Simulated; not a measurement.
# Where Na_Zn puts its levels in the gap of ZnO (P6_3mc)

Aim: at which Fermi levels does Na_Zn in ZnO (P6_3mc) change its charge? The model is a cell of 72 host atoms with 1 Zn taken out and 1 Na put in.

Method: place-levels on r2SCAN runs: charge-transition levels and formation energies with image-charge correction and potential alignment at the atomic sites; PAW set soft_1.

**What experiment says.**

For ZnO, wurtzite (bulk crystal), “Band structure of ZnO from resonant x-ray emission spectroscopy” (2008, arxiv:0805.4641) quotes earlier work: band gap (fundamental direct gap at Gamma, experimental literature value) 3.4 eV [Rounded literature value quoted in passing for comparison with theory; sample, method and …].

## (1) Set-up

The cell holds 72 atoms: 35 Zn, 36 O and 1 Na. Cell: a = 9.705 Å, b = 9.705 Å, c = 10.424 Å, α = 90.0°, β = 90.0°, γ = 120.0°. It derives from ZnO (space group P6_3mc). Nearest the centre at fractional (0.444, 0.556, 0.500): Na38 at 0.00 Å, O11 at 1.97 Å, O43 at 1.97 Å, O35 at 1.97 Å, O40 at 1.98 Å, Zn9 at 3.21 Å, Zn41 at 3.21 Å, Zn13 at 3.21 Å.

Known beforehand: the electronic dielectric constant, (5.30, 5.30, 5.34), and the static one, (10.07, 10.07, 10.93), from a response run on this crystal (DFPT, PBEsol) at that run's own cell.

The cell's shortest repeat is 9.7 Å.

## (2) The runs of each charge state

Levels follow from differences of total energies between charge states, each relaxed by itself.

Random displacements of about 0.05 Å break the site symmetry at the start, so that the relaxation can reach a distorted minimum if there is one. Forces are taken at one point at (¼, ¼, ¼). The cell holds 1 electron more than the neutral one, with a uniform background that keeps it neutral on the whole.

The sampling was tested on the host first: at the k-points planned (1x1x1 shifted 0.25 0.25 0.25) its energy lies -0.008 eV an atom from the dense-mesh value, under the bound of 0.02 eV set for this test; that bounds the host's error, not the defect's.

One state's input; the others differ in charge, spin, start and seed, and in occupations where the table says so.

The input, qm1.relax/input.yaml:

```yaml
crystal:
  lattice:
    - [9.70468648, 0.0, 0.0]
    - [-4.85234324, 8.40450503, 0.0]
    - [0.0, 0.0, 10.424417]
  atoms:
    - { symbol: Zn, position: [0.22222222, 0.11111111, 0.25020876] }
    - { symbol: Zn, position: [0.11111111, 0.22222222, 0.00020876] }
[... 3 atom lines left out ...]
    - { symbol: Zn, position: [0.11111111, 0.22222222, 0.50020876] }
[... 2 atom lines left out ...]
    - { symbol: Zn, position: [0.22222222, 0.44444444, 0.25020876] }
[... 1 atom line left out ...]
    - { symbol: O, position: [0.22222222, 0.44444444, 0.43994624] }
[... 1 atom line left out ...]
    - { symbol: Zn, position: [0.22222222, 0.44444444, 0.75020876] }
    - { symbol: Zn, position: [0.11111111, 0.55555556, 0.50020876] }
[... 4 atom lines left out ...]
    - { symbol: O, position: [0.22222222, 0.77777778, 0.43994624] }
[... 10 atom lines left out ...]
    - { symbol: Zn, position: [0.44444444, 0.22222222, 0.50020876] }
[... 2 atom lines left out ...]
    - { symbol: Zn, position: [0.55555556, 0.44444444, 0.25020876] }
[... 1 atom line left out ...]
    - { symbol: O, position: [0.55555556, 0.44444444, 0.43994624] }
    - { symbol: O, position: [0.44444444, 0.55555556, 0.18994624] }
    - { symbol: Zn, position: [0.55555556, 0.44444444, 0.75020876] }
    - { symbol: Na, position: [0.44444444, 0.55555556, 0.50020876] }
[... 1 atom line left out ...]
    - { symbol: O, position: [0.44444444, 0.55555556, 0.68994624] }
    - { symbol: Zn, position: [0.55555556, 0.77777778, 0.25020876] }
[... 1 atom line left out ...]
    - { symbol: O, position: [0.55555556, 0.77777778, 0.43994624] }
[... 1 atom line left out ...]
    - { symbol: Zn, position: [0.55555556, 0.77777778, 0.75020876] }
    - { symbol: Zn, position: [0.44444444, 0.88888889, 0.50020876] }
[... 15 atom lines left out ...]
    - { symbol: Zn, position: [0.77777778, 0.55555556, 0.50020876] }
[... 4 atom lines left out ...]
    - { symbol: O, position: [0.88888889, 0.77777778, 0.43994624] }
[... 2 atom lines left out ...]
    - { symbol: Zn, position: [0.77777778, 0.88888889, 0.50020876] }
[... 1 atom line left out ...]
    - { symbol: O, position: [0.77777778, 0.88888889, 0.68994624] }
  host:
    repeats: [3, 3, 2]
    atoms:
      - { symbol: Zn, position: [0.66666667, 0.33333333, 0.50041752] }
      - { symbol: Zn, position: [0.33333333, 0.66666667, 0.00041752] }
      - { symbol: O, position: [0.66666667, 0.33333333, 0.87989248] }
      - { symbol: O, position: [0.33333333, 0.66666667, 0.37989248] }
total_charge: -1
basis:
  ecutwfc: 500
  xc_grid: 2
hamiltonian:
  xc: r2scan
  pseudopotentials: { kind: paw, paw: { folder: soft_1 } }
kpoints:
  mp_grid: { grid: [1, 1, 1], shift: [0.25, 0.25, 0.25] }
scf:
  occupations: { method: fixed }
  max_iter: 100
output:
  forces: true
  charged_corrections:
    epsilon: [5.3, 5.3, 5.34]
    static_epsilon: [10.07, 10.07, 10.93]
    defect_position: [0.444444, 0.555556, 0.500209]
relax:
  f_tol: 0.02
  max_steps: 80
  random_displacement: { amplitude: 0.05, seed: 7919 }
checkpoint:
  write: "../qm1.relax.run"
  compress: false
  write_wavefunctions: true
  write_every: 100000
```

Started as:

```
$ dft run input.yaml --threads 8 --pin off --max-ram 15073MiB --backend cpu --events-out ev --progress --plain --runs-dir out
```

Defect states can disperse in a cell of this size, so the energy is taken again at a 2×2×2 shifted mesh, on the relaxed structure.

The run of this state that the levels use, under r2SCAN:

The input, qm1.point/input.yaml:

```yaml
crystal:
  checkpoint: "../qm1.relax.run"
  host: checkpoint
total_charge: -1
basis:
  ecutwfc: 500
  xc_grid: 2
hamiltonian:
  xc: r2scan
  pseudopotentials: { kind: paw, paw: { folder: soft_1 } }
kpoints:
  mp_grid: { grid: [2, 2, 2], shift: [0.5, 0.5, 0.5] }
scf:
  occupations: { method: fermi_dirac, width: 0.01 }
  max_iter: 100
output:
  forces: true
  eigenvalues: true
  charged_corrections:
    epsilon: [5.3, 5.3, 5.34]
    static_epsilon: [10.07, 10.07, 10.93]
    defect_position: [0.444444, 0.555556, 0.500209]
  eigenstates: { localisation: true }
  populations: true
  band_densities: [{ bands: [v1, v1] }, { bands: [c1, c1] }]
  write_density: true
  write_potential: true
  volumetric_format: npy
checkpoint:
  read: "../qm1.relax.run"
  write: "../qm1.point.run"
  compress: false
  write_wavefunctions: false
  write_every: 100000
```

Relaxations under r2SCAN at one point at (¼, ¼, ¼); times on 8 threads of Arm Neoverse V1, shared host:

```
charge  moment (μB)  occupations    outcome  steps  largest displacement against the far atoms (Å)     time
    −1            0        fixed  converged      6                                            0.22  2.5 min
     0            1        fixed  converged      5                                            0.22  4.9 min
    +1            0        fixed  converged      5                                            0.22  2.4 min
    +1            2        fixed  converged      6                                            0.21  5.8 min
```

Single points under r2SCAN at a 2×2×2 shifted mesh; times on 8 threads of Arm Neoverse V1, shared host:

```
charge  moment (μB)  occupations    outcome     time
    −1            0  fermi-dirac  converged  2.1 min
     0            1  fermi-dirac  converged  6.1 min
    +1            0  fermi-dirac  converged  2.9 min
    +1            2  fermi-dirac  converged  6.2 min
```

Distances (Å) from Na38 to the nearest atoms after relaxation with r2SCAN:

```
charge  moment (μB)      1.      2.      3.      4.       5.       6.
    −1            0  O 2.16  O 2.16  O 2.16  O 2.19  Zn 3.21  Zn 3.21
     0            1  O 2.17  O 2.17  O 2.18  O 2.19  Zn 3.22  Zn 3.22
    +1            0  O 2.18  O 2.18  O 2.18  O 2.20  Zn 3.22  Zn 3.22
    +1            2  O 2.18  O 2.18  O 2.18  O 2.20  Zn 3.22  Zn 3.22
```

## (3) Levels against the band edges, r2SCAN

A charged cell interacts with its images and the background, and its potential has another zero than the host's. place-levels removes the first by a point-charge model, screened by the static dielectric constant since the ions have relaxed around the charge, and the second by comparing potentials at atoms far from the defect.

The host is a run of the defect-free crystal in the same cutoffs, grids and k-points, so that basis and sampling errors cancel in part in the differences. The host is run in a cell of 4 atoms on a matching mesh. Its band edges are searched through the zone by a band path, so the gap is smaller than, or equal to, that on the mesh. Chemical potentials are energies per atom of Zn (hcp) and Na (bcc), run with the same functional and cutoff.

The input, levels.point.yaml:

```yaml
host:
  run: host.point.run
states: [qm1.point.run, q0_M1.point.run, qp1.point.run, qp1_M2.point.run]
geometry_from:
  qm1.point.run: qm1.relax.run
  q0_M1.point.run: q0_M1.relax.run
  qp1.point.run: qp1.relax.run
  qp1_M2.point.run: qp1_M2.relax.run
  host.point.run: host.relax.run
chemical_potentials:
  Zn:
    energy: -3325.676395
    dataset: "<sha256 of the dataset>"
  Na:
    energy: -1488.616329
    dataset: <sha256 of the dataset>
epsilon: [5.3, 5.3, 5.34]
static_epsilon: [10.07, 10.07, 10.93]
vertical:
  - { from: qm1.point.run, to: qm1.point_neutral.run }
  - { from: qp1.point.run, to: qp1.point_neutral.run }
  - { from: qp1_M2.point.run, to: qp1_M2.point_neutral.run }
```

Started as:

```
$ dft place-levels levels.point.yaml -- --threads 8 --pin off --max-ram 15073MiB
```

Numbers of over 12 decimals in the logs are rounded to 6 here.

The log of the run:

```text
[... repeated set-up lines and file paths are left out, and long positions are rounded to six places ...]
(+1/0) 0.000 eV above the valence edge (-0.145 eV without the band-filling correction), 1.235 eV under the conduction edge
(0/-1) 0.115 eV above the valence edge, 1.120 eV under the conduction edge
formation energy of charge +1: +1.742 eV with the Fermi level at the valence edge
formation energy of charge 0: +1.742 eV with the Fermi level at the valence edge
formation energy of charge -1: +1.857 eV with the Fermi level at the valence edge
vertical -1 to 0: no energy, since no alignment is typed
  the change from vertical[0].from (qm1.point.run) to vertical[0].to (qm1.point_neutral.run): by its potential at epsilon [5.3, 5.3, 5.34] it stands at 0.524 0.475 0.434, with an rms radius of about 5.0 Å (3.0 3.0 2.6 Å across the planes of the cell's [...]
vertical +1 to 0: no energy, since no alignment is typed
  the change from vertical[1].from (qp1.point.run) to vertical[1].to (qp1.point_neutral.run): by its potential at epsilon [5.3, 5.3, 5.34] it stands at 0.471 0.532 0.499, with an rms radius of about 6.6 Å (3.6 3.6 4.2 Å across the planes of the cell's [...]
vertical +1 to 0: no energy, since no alignment is typed
  the change from vertical[2].from (qp1_M2.point.run) to vertical[2].to (qp1_M2.point_neutral.run): by its potential at epsilon [5.3, 5.3, 5.34] it stands at 0.503 0.497 0.461, with an rms radius of about 5.3 Å (2.7 2.7 3.6 Å across the planes of the cell's [...]
  edges by r2scan, gap 1.235 eV; the host is sampled to repeats of 19.41 Å
  the defect's cells are sampled to repeats of 19.41 Å, like sampling
  charge +1: -138385.5480 eV with its correction of -0.100 eV, at epsilon [10.07, 10.07, 10.93], aligned at sites: -0.3094 eV, mean over 33 atomic sites at or beyond 4.85 Å from the defect at [0.4444, 0.5556, 0.5002], with -0.006608 for the charge's moments [...]
  states[2] (qp1.point.run): levels filled in part (TS 0.011 eV): its energy is of no whole electron's
  charge 0: +0.000 eV for its dipole among its images, +0.000 omitted
  states[1] (q0_M1.point.run): levels filled in part (TS 0.007 eV): its energy is of no whole electron's
  charge -1: -138371.7426 eV with its correction of +0.278 eV, at epsilon [10.07, 10.07, 10.93], aligned at sites: -0.0685 eV, mean over 33 atomic sites at or beyond 4.85 Å from the defect at [0.4444, 0.5556, 0.5002], with +0.003977 for the charge's moments [...]
  charge +1: states[3] (qp1_M2.point.run) stands 0.062 eV higher, with a moment of 2.00 μB against 0.00
  states[3] (qp1_M2.point.run): levels filled in part (TS 0.006 eV): its energy is of no whole electron's
  of states[2] (qp1.point.run): it parts from the run at its places by a charge that spreads by about 3.6 Å along one vector (1.5 Å or more is wide), by its potential at epsilon [5.3, 5.3, 5.34], taken for that of held ions (one typed too small widens it), [...]
  of states[1] (q0_M1.point.run): its moments are held at its close (magnetization.spin_locking), by a field of 0.011 eV a Bohr magneton, and its energy and levels are of the state that this holds: a run that lets them go can end lower; [...]
  of states[0] (qm1.point.run): it parts from the run at its places by a charge that spreads by about 3 Å along one vector (1.5 Å or more is wide), by its potential at epsilon [5.3, 5.3, 5.34], taken for that of held ions (one typed too small widens it), [...]
  of states[3] (qp1_M2.point.run): it parts from the run at its places by a charge that spreads by about 3.6 Å along one vector (1.8 Å or more is wide), by its potential at epsilon [5.3, 5.3, 5.34], taken for that of held ions (one typed too small widens it), [...]
  of vertical[0].from (qm1.point.run): it parts from the run at its places by a charge that spreads by about 3 Å along one vector (1.5 Å or more is wide), by its potential at epsilon [5.3, 5.3, 5.34], taken for that of held ions (one typed too small widens [...]
  vertical[0].to (qm1.point_neutral.run): levels filled in part (TS 0.006 eV): its energy is of no whole electron's
  of vertical[0].to (qm1.point_neutral.run): its moments are held at its close (magnetization.spin_locking), by a field of 0.017 eV a Bohr magneton, and its energy and levels are of the state that this holds: a run that lets them go can end lower; [...]
  vertical[1].from (qp1.point.run): levels filled in part (TS 0.011 eV): its energy is of no whole electron's
  of vertical[1].from (qp1.point.run): its displacements don't fall off away from the defect: farther atoms stand 0.01 Å off the host's places. [...]
  vertical[1].to (qp1.point_neutral.run): levels filled in part (TS 0.007 eV): its energy is of no whole electron's
  of vertical[1].to (qp1.point_neutral.run): its displacements don't fall off away from the defect: farther atoms stand 0.01 Å off the host's places. [...]
  vertical[2].from (qp1_M2.point.run): levels filled in part (TS 0.006 eV): its energy is of no whole electron's
  of vertical[2].from (qp1_M2.point.run): its displacements don't fall off away from the defect: farther atoms stand 0.011 Å off the host's places. [...]
  vertical[2].to (qp1_M2.point_neutral.run): levels filled in part (TS 0.007 eV): its energy is of no whole electron's
  of vertical[2].to (qp1_M2.point_neutral.run): its displacements don't fall off away from the defect: farther atoms stand 0.011 Å off the host's places. [...]
```

Run time: 0.57 s. Hardware: 8 threads of Arm Neoverse V1, shared host.

(Continued in part 2 of 2.)

[Logs are printed without paths, hosts, clocks, repeated set-up lines and the standing remarks that a program may print on its own settings, such as how far it seeks lower states.]

[Hosts, paths, dates, database ids (printed as entryN), source tags and the programs' standing remarks are cut or masked in the printed files.]

[Where a table of states has a column of steps, it counts the stored structures, which are thinned; the runs took as many ionic steps or more.]

[A defect's name tells the site on which it was built; relaxed atoms can leave that site.]

[For some hosts the program warned that the k-mesh of the response run may be too coarse for force constants and the static dielectric constant; such warnings are not shown here.]
